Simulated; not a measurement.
# LaC2 (I4/mmm): Migdal–Eliashberg transition temperature

Wanted: λ, ω_log and Tc of LaC2 (I4/mmm). The cell shown first is a relaxed one, from steps not shown here.

Main program and level: unnamed code; DFT PBEsol, scalar-relativistic, plane waves, PAW.

The experiments to compare with:

For LaC2 (bulk crystal), “Superconductivity in La3Pt4” (2012, arxiv:1210.4624) quotes earlier work: superconducting transition temperature (literature Tc) 1.6 K.

Report form: the programs' logs are mostly left out.

## 1. The cell after earlier relaxation steps

The structure is tetragonal, space group I4/mmm (No. 139). The conventional cell has a = 3.892 Å, b = 3.892 Å, c = 6.530 Å, α = 90.00°, β = 90.00°, γ = 90.00°. La has 10 C at 2.62 to 2.83 Å nearest. Nearest to C lie 1 C at 1.29 Å and 5 La at 2.62 to 2.83 Å. Farther neighbours are not listed.

## 2. Coupling and resistivity: q 3×3×3, k 9×9×9, scattering 12×12×12

The run that gives the couplings also evaluates McMillan's and Allen and Dynes's formulas and, where asked, the Eliashberg equations, over a range of μ*.

input.yaml

```yaml
crystal:
  lattice:
    - [-1.9458893432, 1.9458893432, 3.264882709]
    - [1.9458893432, -1.9458893432, 3.264882709]
    - [1.9458893432, 1.9458893432, -3.264882709]
  atoms:
    - { symbol: La, position: [0.0, 0.0, 0.0] }
    - { symbol: C, position: [0.4009399493, 0.4009399493, 0.0] }
    - { symbol: C, position: [0.5990600507, 0.5990600507, 0.0] }
kpoints:
  mp_grid: { grid: [9, 9, 9] }
hamiltonian:
  xc: pbesol
scf:
  occupations: { method: methfessel_paxton, width: 0.2 }
output:
  eigenvalues: true
phonons:
  method: dfpt
  qmesh: [3, 3, 3]
  temperatures: { t_max: 1000, t_step: 50 }
  qpath:
    path:
      - [[0.0, 0.0, 0.0], [0.0, 0.0, 0.5], [0.25, 0.25, 0.25], [0.0, 0.5, 0.0], [0.0, 0.0, 0.0], [0.5, 0.5, -0.5], [0.33880576, 0.66119424, -0.33880576]]
      - [[-0.33880576, 0.33880576, 0.33880576], [0.0, 0.0, 0.0]]
      - [[0.0, 0.0, 0.5], [-0.17761151, 0.17761151, 0.5]]
      - [[0.5, 0.5, -0.17761151], [0.5, 0.5, -0.5]]
    npoints: 10
  electrical_resistivity:
    mesh: [12, 12, 12]
    temperatures: [20.0, 50.0, 80.0, 100.0, 150.0, 200.0, 273.0, 300.0, 400.0, 500.0, 600.0, 800.0]
  superconductivity: { mesh: [12, 12, 12] }
```

Launch:

```bash
> dft run input.yaml --threads 8 --pin off --max-ram 16384MiB --backend cpu --events-out ev --progress --plain --runs-dir out
```

Elapsed: 4.8 min, on 8 threads of Arm Neoverse V2, shared host; peak memory 5 GiB.

This step gave:

```yaml
volume_per_atom: 16.48 Å³
metallic_on_mesh: yes
gap_on_the_k_mesh: 0 eV
zero_point_energy: 0.2174 eV/cell
share_of_imaginary_modes_in_the_plain_interpolation_between_solved_wavevectors: 0
highest_frequency_solved_or_plainly_interpolated: 1654 cm⁻¹
debye_temperature_second_moment: 1093 K
resistivity_at_300_k: 17.23 μΩ cm, mean of the axes
coupling_constant_lambda: 0.4903
density_of_states_at_the_fermi_level: 0.5197 states/eV a spin and cell
log_mean_phonon_energy_omega_log: 20.89 meV
transport_coupling_constant_lambda_tr: 0.523, 0.523, 0.4666 (xx, yy, zz)
drude_plasma_energy: 5.24, 5.24, 6.269 eV (xx, yy, zz)
resistivity_times_mean_free_path: 14.62, 14.62, 10.05 × 10⁻¹⁶ Ω m² (xx, yy, zz)
second_moment_phonon_energy_omega: 41.81 meV
```

Transition temperatures:

```csv
μ*,McMillan Tc (K),Allen–Dynes Tc (K),isotropic Fermi-surface Tc (K),isotropic full bandwidth Tc (K),anisotropic Fermi-surface Tc (K),anisotropic full bandwidth Tc (K),anisotropic narrow window Tc (K)
0.08,3.64,3.74,3.15,3.15,3.59,3.6,3.6
0.1,2.72,2.79,2.29,2.28,2.68,2.68,2.68
0.12,1.95,1.99,1.61,1.59,1.95,1.93,1.94
0.13,1.61,1.65,1.33,1.31,1.64,1.62,1.63
0.14,1.31,1.34,1.09,1.06,1.38,1.35,1.36
0.16,0.823,0.839,0.705,0.677,0.938,0.907,0.919
0.2,0.236,0.24,0.248,0.225,0.386,0.357,0.367
```

## 3. Resistivity: q 3×3×3, k 9×9×9, scattering 16×16×16

The next rung changes the scattering mesh, which samples the Fermi surface.

Edit input.yaml of step 2 so:

```diff
@@ -29,4 +29,4 @@
   electrical_resistivity:
-    mesh: [12, 12, 12]
+    mesh: [16, 16, 16]
     temperatures: [20.0, 50.0, 80.0, 100.0, 150.0, 200.0, 273.0, 300.0, 400.0, 500.0, 600.0, 800.0]
-  superconductivity: { mesh: [12, 12, 12] }
+  superconductivity: { mesh: [16, 16, 16] }
```

The job ended after 5.2 min (8 threads; peak memory 5 GiB; 40 min of CPU time).

Numbers from this step:

```
resistivity at 300 K                 : 16.53 μΩ cm, mean of the axes
coupling constant λ                  : 0.4729
density of states at the Fermi level : 0.4974 states/eV a spin and cell
log mean phonon energy ħω_log        : 21.17 meV
transport coupling constant λ_tr     : 0.5026, 0.5026, 0.4525 (xx, yy, zz)
Drude plasma energy                  : 5.261, 5.261, 6.329 eV (xx, yy, zz)
resistivity times mean free path     : 14.71, 14.71, 10.03 × 10⁻¹⁶ Ω m² (xx, yy, zz)
second-moment phonon energy ħω₂      : 41.67 meV
```

Transition temperatures:

```csv
μ*,McMillan Tc (K),Allen–Dynes Tc (K),isotropic Fermi-surface Tc (K),isotropic full bandwidth Tc (K),anisotropic Fermi-surface Tc (K),anisotropic full bandwidth Tc (K),anisotropic narrow window Tc (K)
0.08,3.24,3.32,2.79,2.79,3.19,3.18,3.18
0.1,2.37,2.43,1.99,1.99,2.34,2.33,2.33
0.12,1.65,1.68,1.37,1.36,1.66,1.65,1.66
0.13,1.34,1.37,1.12,1.11,1.38,1.37,1.38
0.14,1.08,1.1,0.899,0.893,1.14,1.13,1.14
0.16,0.646,0.657,0.561,0.555,0.753,0.745,0.75
0.2,0.161,0.163,0.179,0.175,0.284,0.279,0.283
```

The Eliashberg function α²F has structure finer than the step of the table below, so its rows give means over 5 meV, whole bins alone (the curve runs from 0.801 to 204 meV). Peaks (meV: height): α²F 13.6: 0.307, 36.1: 0.349, 42.5: 0.581, 196.3: 0.343; α²F tr 13.6: 0.390, 36.1: 0.316, 42.5: 0.587, 196.3: 0.496.

Table of Eliashberg function α²F by phonon energy; means over each step:

```csv
phonon energy (meV),α²F,α²F tr
5,0.0168,0.00873
10,0.107,0.114
15,0.163,0.198
20,6.8e-4,7.1e-4
25,0,0
30,0.00512,0.00397
35,0.236,0.220
40,0.301,0.308
45,0.315,0.318
50,0.00164,0.00166
55,0,0
60,0,0
65,0,0
70,0,0
75,0,0
80,0,0
85,0,0
90,0,0
95,0,0
100,0,0
105,0,0
110,0,0
115,0,0
120,0,0
125,0,0
130,0,0
135,0,0
140,0,0
145,0,0
150,0,0
155,0,0
160,0,0
165,0,0
170,0,0
175,0,0
180,0,0
185,0,0
190,0,0
195,0.116,0.165
200,0.0876,0.100
```

The Eliashberg function α²F has structure finer than the step of the table below, so its rows give means over 5 meV, whole bins alone (the curve runs from 0.801 to 204 meV). Peaks (meV: height): α²F 13.6: 0.307, 36.1: 0.349, 42.5: 0.581, 196.3: 0.343; La 13.6: 0.298; C 36.1: 0.335, 42.5: 0.573, 196.3: 0.342.

Table of Eliashberg function α²F by phonon energy; means over each step:

```csv
phonon energy (meV),α²F,La,C
5,0.0168,0.0147,0.00210
10,0.107,0.101,0.00640
15,0.163,0.158,0.00432
20,6.8e-4,6.7e-4,9.3e-6
25,0,0,0
30,0.00512,6.3e-4,0.00449
35,0.236,0.0124,0.224
40,0.301,0.00448,0.296
45,0.315,0.00361,0.312
50,0.00164,0,0.00164
55,0,0,0
60,0,0,0
65,0,0,0
70,0,0,0
75,0,0,0
80,0,0,0
85,0,0,0
90,0,0,0
95,0,0,0
100,0,0,0
105,0,0,0
110,0,0,0
115,0,0,0
120,0,0,0
125,0,0,0
130,0,0,0
135,0,0,0
140,0,0,0
145,0,0,0
150,0,0,0
155,0,0,0
160,0,0,0
165,0,0,0
170,0,0,0
175,0,0,0
180,0,0,0
185,0,0,0
190,0,0,0
195,0.116,2.8e-5,0.116
200,0.0876,4.1e-6,0.0876
```

Anisotropic full-bandwidth solution, weighted at the Fermi level. Gaps:

```csv
mu*,T (K),mean gap (meV),5 % (meV),95 % (meV),mean Z
0.1,0.582,0.339,0.301,0.455,1.47
0.1,1.16,0.323,0.287,0.433,1.47
0.1,1.75,0.26,0.231,0.346,1.47
0.1,2.09,0.175,0.156,0.233,1.47
0.13,0.343,0.198,0.173,0.272,1.47
0.13,0.687,0.188,0.164,0.258,1.47
0.13,1.03,0.15,0.131,0.206,1.47
0.13,1.24,0.101,0.0884,0.138,1.47
0.16,0.186,0.106,0.0898,0.149,1.47
0.16,0.372,0.1,0.085,0.141,1.47
0.16,0.559,0.08,0.0679,0.112,1.47
0.16,0.67,0.0538,0.0457,0.0754,1.47
```

The dTc/da2F by phonon energy:

```csv
phonon energy (meV),dTc/da2F (K/meV)
5,3.65
10,2.35
15,1.73
20,1.37
25,1.12
30,0.951
35,0.819
40,0.717
45,0.635
50,0.569
55,0.513
60,0.466
65,0.426
70,0.392
75,0.362
80,0.336
85,0.312
90,0.292
95,0.273
100,0.257
105,0.242
110,0.228
115,0.216
120,0.205
125,0.194
130,0.185
135,0.177
140,0.168
145,0.161
150,0.154
155,0.148
160,0.141
165,0.136
170,0.130
175,0.125
180,0.120
185,0.116
190,0.112
195,0.108
200,0.105
```

Share of the Fermi-level states against lambda of a state:

```csv
lambda of a state,share of the Fermi-level states
0.342,0
0.365,1.0e-4
0.388,0.0078
0.412,0.288
0.435,0.419
0.458,0.0317
0.482,0.0486
0.505,0.0246
0.528,0
0.551,0
0.575,3.0e-4
0.598,0.0146
0.621,0.0611
0.645,0.0298
0.668,0.0259
0.691,0.003
0.714,0.0218
0.738,0
0.761,0.0188
0.784,3.0e-4
0.808,0
0.831,0.0046
0.854,0
0.877,1.0e-4
```

## 4. Results

| Quantity | Value |
| --- | --- |
| meshes | q 3×3×3, k 9×9×9, scattering 16×16×16 |
| coupling constant λ | 0.473 |
| log mean phonon energy ħω_log | 21.2 meV |
| Allen–Dynes Tc at μ* = 0.1 | 2.43 K |
| Allen–Dynes Tc at μ* = 0.13 | 1.37 K |
| anisotropic Eliashberg Tc at μ* = 0.1 | 2.33 K |
| anisotropic Eliashberg Tc at μ* = 0.13 | 1.37 K |

**Reading.** In the last run (PBEsol, q 3×3×3, k 9×9×9, scattering 16×16×16), with λ = 0.47 and ħω_log = 21.2 meV, Tc at μ* = 0.13 is 1.3 K by McMillan's formula, 1.4 K by Allen and Dynes's and 1.4 K by the anisotropic Eliashberg equations. Allen and Dynes's formula meets the measured 1.6 K at μ* near 0.12. Raising μ* from 0.10 to 0.16 lowers the Allen–Dynes value from 2.4 to 0.66 K. The mean gap at a quarter of Tc gives 2Δ/k_B Tc = 3.35, against 3.53 in weak-coupling theory. The gap spreads from 0.17 to 0.27 meV over nine tenths of the Fermi surface. By the run's own test λ is not converged in the fine mesh: it moves by 1 % between the two finest, and by up to 19 % in the other runs. The run's transport test calls it not converged in the mesh; ρ(300 K) moves by 10 % in the component that moves most. λ of these runs moves by 1 to 19 % between their two finest meshes, and Tc by more, so small gaps between the runs or to the measured value rank nothing. In 2 of the runs shown, the last among them, the self-energy step met imaginary modes and the program fell back to plain Fourier phonons, a sign of a lattice near an instability that the q mesh may not hold. Over the runs, λ takes the values 0.490 and 0.473, in the order shown. μ* is a typed number, phonons are harmonic, and spin fluctuations are left out; at μ* = 0.13 McMillan's formula turns 1 % in λ into about 5.6 % in Tc.

Computed beside measured:

| quantity | measured | Allen–Dynes, PBEsol, q 3×3×3, fine 12×12×12 | Eliashberg, PBEsol, q 3×3×3, fine 12×12×12 | Allen–Dynes, PBEsol, q 3×3×3, fine 16×16×16 | Eliashberg, PBEsol, q 3×3×3, fine 16×16×16 |
| --- | --- | --- | --- | --- | --- |
| superconducting transition temperature (μ* = 0.13) (kelvin) | 1.6 | 1.65 (+3.1 %) | 1.62 (+1.2 %) | 1.37 (-14.4 %) | 1.37 (-14.4 %) |

Measured values from arxiv:1210.4624 (2012).

How well it matches: For the superconducting transition temperature, of the levels listed nearest comes Eliashberg, PBEsol, q 3×3×3, fine 12×12×12 (+1.2 %, good agreement) and farthest Allen–Dynes, PBEsol, q 3×3×3, fine 16×16×16 (-14.4 %, fair agreement). Limits of convergence are named above.

[Logs are printed without paths, hosts, clocks, repeated set-up lines and the standing remarks that a program may print on its own settings, such as how far it seeks lower states.]

[Hosts, paths, dates, database ids (printed as entryN), source tags and the programs' standing remarks are cut or masked in the printed files.]
